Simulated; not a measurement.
G0W0 rungs for CaSnO3 (R-3).

```
Ca Sn O
1.0
     2.74352    1.58397    5.09550
    -2.74352    1.58397    5.09550
     0.00000   -3.16794    5.09550
Ca Sn O
2 2 6
Cartesian
  0.0000 0.0000 9.6764
  0.0000 0.0000 5.6101
  0.0000 0.0000 12.9125
  0.0000 0.0000 2.3740
  2.0851 -0.0855 6.5579
  -1.1166 -1.7630 6.5579
  -0.9685 1.8485 6.5579
  -2.0851 0.0855 8.7286
  1.1166 1.7630 8.7286
  0.9685 -1.8485 8.7286
```

The cell and positions come from the Crystallography Open Database and are kept as given unless a step says otherwise.

Runs so far (start LDA, hard PAW files, 4×4×4 mesh). Times are wall times on 1 × NVIDIA H100 80GB HBM3 (shared by 3 runs) with 3 threads of AMD EPYC 7R13 (Zen 3), shared host, good to a factor of about two.

```
bands summed  cutoff (eV)  gap on the mesh (eV)     time
         446          120                 5.094     53 s
         903          200                 5.238  2.1 min
```

Question: What should the next rung give, with 1617 bands and screening to 300 eV, and where is the limit?

The error falls about as one over the bands when the cutoff rises with them. A line through the two highest rungs given predicts 5.300 eV; the run gave 5.308 eV, close to it. The two highest rungs put the limit near 5.396 eV, the pair below near 5.378 eV; their difference is a rough measure of what is unsettled in bands and cutoff; the mesh is a separate error.

Gaps are over the mesh's points; an edge off the mesh would be missed. Limits: not at the basis limit; no spin-orbit coupling.

[Paths, hosts, dates, memory and timing lines, banners, echoed tables and standing remarks are left out of the program output.]

[Logs are printed without paths, hosts, clocks, repeated set-up lines and the standing remarks that a program may print on its own settings, such as how far it seeks lower states.]

[Runs of the session that timed out or met a known fault of the program may be left out.]

[Cells called generated may have been cut or substituted from an entry of the Crystallography Open Database or the Materials Project.]

[Hosts, paths, dates, database ids (printed as entryN), source tags and the programs' standing remarks are cut or masked in the printed files.]
